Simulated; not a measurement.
# Heat capacity, zero-point energy and entropy of hcp ruthenium from moments of its phonon spectrum

I have a computed phonon spectrum for hexagonal close-packed ruthenium and want to check its thermal output by hand. Such output feeds phase-diagram work, where a slip in units or normalisation can pass unseen. I also want to know how much of the spectrum matters: can one characteristic temperature replace it for the heat capacity at 150 K, the zero-point energy and the entropy at 400 K?

| quantity | symbol | value | unit | origin |
| --- | --- | --- | --- | --- |
| Debye temperature that reproduces the mean square frequency of the computed spectrum | Θ_2 | 385.0 | K | computed [1] |
| geometric mean frequency of the spectrum | ν~_log | 197.8 | cm⁻¹ | computed [1] |
| temperature for the heat capacity | T | 150 | K | chosen condition |
| temperature for the entropy | T' | 400 | K | chosen condition |
| arithmetic mean frequency of the spectrum | ⟨ν~⟩ | 202.9 | cm⁻¹ | computed [1] |
| highest frequency of the spectrum | ν~_max | 266.8 | cm⁻¹ | computed [1] |

[1] Computed: unnamed code, DFT PBEsol, scalar-relativistic, plane waves, PAW; PAW set soft_1.

Constants: R = 8.3145 J/(mol K); k_B = 8.6173×10⁻⁵ eV/K; hc/k_B = 1.4388 K per cm⁻¹.

The starting structure of one or more of the runs came from the Crystallography Open Database. The settings were these:

The runs behind the computed values (settings):

| task | program | k mesh | q mesh or supercell | cutoff | occupations | volume an atom (Å³) | gap on the mesh (eV) |
| --- | --- | --- | --- | --- | --- | --- | --- |
| phonons by linear response | unnamed code | 24×24×12 | 4×4×6 | 420 eV | methfessel-paxton 0.2 eV | 13.321 | none |

## One temperature for a whole spectrum

A harmonic mode holds the thermal energy ħω/(eˣ − 1), with x = ħω/k_BT. Its temperature derivative is

C = k_B x² eˣ/(eˣ − 1)² = k_B (1 − x²/12 + x⁴/240 − …)

The first quantum correction needs only the mean square frequency, so I match that moment and let the model supply the rest.

Debye's approximation treats all modes as sound waves with one speed, up to a cut-off ω_D. Normalised to one, the spectrum is g = 3ω²/ω_D³, which gives

⟨ω⟩ = (3/4) ω_D,  ⟨ω²⟩ = (3/5) ω_D²,  ⟨ln ω⟩ = ln ω_D − 1/3

Ruthenium has two atoms in the cell and therefore optical branches too, which this shape folds into the same parabola. Einstein's approximation is cruder: every mode sits at the root mean square frequency, so Θ_E = √(3/5) Θ₂.

## Heat capacity at 150 K

With x_D = Θ₂/T, summing the mode formula over the Debye spectrum gives

C_D = 9R I/x_D³,  I = ∫₀^x_D t⁴eᵗ/(eᵗ − 1)² dt

x_D = 385.0 K / 150 K = 2.567

I tabulate the integrand at nine even points and use Simpson's rule.

Integrand t⁴eᵗ/(eᵗ − 1)² at 9 even points from 0 to the upper limit (arithmetic):

| t | integrand | Simpson weight |
| --- | --- | --- |
| 0 | 0 | 1 |
| 0.3209 | 0.1021 | 4 |
| 0.6418 | 0.3980 | 2 |
| 0.9626 | 0.8583 | 4 |
| 1.284 | 1.439 | 2 |
| 1.604 | 2.086 | 4 |
| 1.925 | 2.746 | 2 |
| 2.246 | 3.368 | 4 |
| 2.567 | 3.911 | 1 |

I = (0.3209/3) × [0 + 4 × (0.1021 + 0.8583 + 2.086 + 3.368) + 2 × (0.3980 + 1.439 + 2.746) + 3.911] = 4.143

C_D = 9 × 8.3145 J/(mol K) × 4.143 / 2.567³ = 18.33 J/(mol K)

For the Einstein model:

x_E = √0.6 × 2.567 = 1.988

e^x_E = 7.301,  (e^x_E − 1)² = 6.301² = 39.70

C_E = 3R x_E² e^x_E/(e^x_E − 1)² = 3 × 8.3145 J/(mol K) × 1.988² × 7.301 / 39.70 = 18.13 J/(mol K)

Two very different shapes with the same second moment differ by only 0.20 J/(mol K). At 150 K the heat capacity is thus a mild test of shape.

## Zero-point energy

Each atom has three modes with ½ħω apiece, so the energy is (3/2)ħ⟨ω⟩. Here I need the mean frequency, and let the Debye shape supply it from Θ₂:

Z = (9/8) k_BΘ₂ = (9/8) × 8.6173×10⁻⁵ eV/K × 385.0 K × 10³ meV/eV = 37.32 meV

## Entropy at 400 K

Integrating C/T, with the classical oscillator fixing the constant, gives

S = 3R [1 + ln(k_BT′/ħω_log) + ⟨x²⟩/24 − ⟨x⁴⟩/960 + …]

I stop after ⟨x²⟩. With a Debye-like fourth moment, the next term is only about −0.01 J/(mol K). The second moment gives ⟨x²⟩ = 0.6 (Θ₂/T′)²:

⟨x²⟩/24 = 0.6 × (385.0/400)² / 24 = 0.02316

S = 3 × 8.3145 J/(mol K) × [1 + ln(400/(1.4388 × 197.8)) + 0.02316] = 34.01 J/(mol K)

This uses two moments and assumes no shape, so it is not a one-parameter model. To see what a single Debye temperature would do, I find the one that reproduces the logarithmic mean:

Θ₀ = e^(1/3) ħω_log/k_B = e^(1/3) × 1.4388 K cm × 197.8 cm⁻¹ = 397.2 K

I also convert Θ₂ into a cut-off, to hold against the spectrum itself:

ν̃_D = 385.0 K / 1.4388 K cm = 267.6 cm⁻¹

## Against the full spectrum

The reference is the harmonic sum over the same computed spectrum from which the moments were taken. The comparison therefore tests the reduction to moments and not the functional.

| quantity | this estimate | held against | unit | estimate less reference |
| --- | --- | --- | --- | --- |
| Debye heat capacity at 150 K, against the sum over the full harmonic spectrum | 18.33 | 18.28 (a) | J/(mol K) | +0.050 (+0.3 %) |
| Einstein heat capacity at 150 K, against the sum over the full harmonic spectrum | 18.13 | 18.28 (a) | J/(mol K) | −0.15 (−0.8 %) |
| zero-point energy an atom, against the sum over the full harmonic spectrum | 37.32 | 37.73 (a) | meV | −0.41 (−1.1 %) |
| entropy at 400 K, against the sum over the full harmonic spectrum | 34.01 | 34.00 (a) | J/(mol K) | +0.010 (+0.0 %) |

(a) Full calculation, as in [1].

The zero-point miss can be traced completely. The computed mean frequency divided by the Debye cut-off, 202.9/267.6, is about 1 % above the 3/4 that the Debye shape demands. That excess is the whole shortfall. The cut-off itself nearly coincides with the highest computed frequency, 266.8 cm⁻¹, but this does not make the distribution below it parabolic.

With the second moment fixed, a higher mean signifies a smaller spread. Ruthenium's spectrum is somewhat narrower than Debye's, about a third of the way towards the Einstein limit, where the ratio would be √(3/5), roughly 3 % above 3/4. The same narrowing lowers the heat capacity: in the full calculation the fourth moment of the spectrum is a few per cent smaller than that of the Debye shape with the same second moment, and a smaller ⟨x⁴⟩ means a smaller C. The full result indeed lies between the two models, a quarter of the way from Debye to Einstein.

The entropy is high by only 0.01 J/(mol K), which is the size and sign expected from the dropped ⟨x⁴⟩ term. This confirms that the series has converged at 400 K and says nothing for the Debye shape. A true one-parameter estimate with Θ₂ would be too high by about 3R ln(Θ₀/Θ₂). With Θ₀/Θ₂ = 1.032 that is roughly 0.8 J/(mol K), or 2 %. So one Debye temperature serves all three quantities to about 2 % or better, and the entropy is the least well served because it weights the low frequencies most.

This does not carry over to low temperatures. There only long sound waves are excited, the Debye temperature must come from the sound speeds, and the Einstein heat capacity dies away exponentially, far too fast.

Nor is it the accuracy against a measurement. If all the computed frequencies were off by, say, 3 %, C at 150 K would shift by about 2 %, more than the choice between Debye and Einstein does. A measured C_P also contains the conduction electrons, thermal expansion and anharmonicity, all absent from both sides here.

Measured cost of this study's runs, whether or not they are used above (PBEsol, Ru, 2 atoms, cutoff 420 eV), all on 4 threads of Arm Neoverse V2, shared host:

| run | k-mesh | q-mesh | runs | wall time |
| --- | --- | --- | --- | --- |
| cell relaxation | 21×21×12 | – | 2 | 7.8 to 11 s each |
| DFPT phonons | 24×24×12 | 4×4×6 | 1 | 20 min |
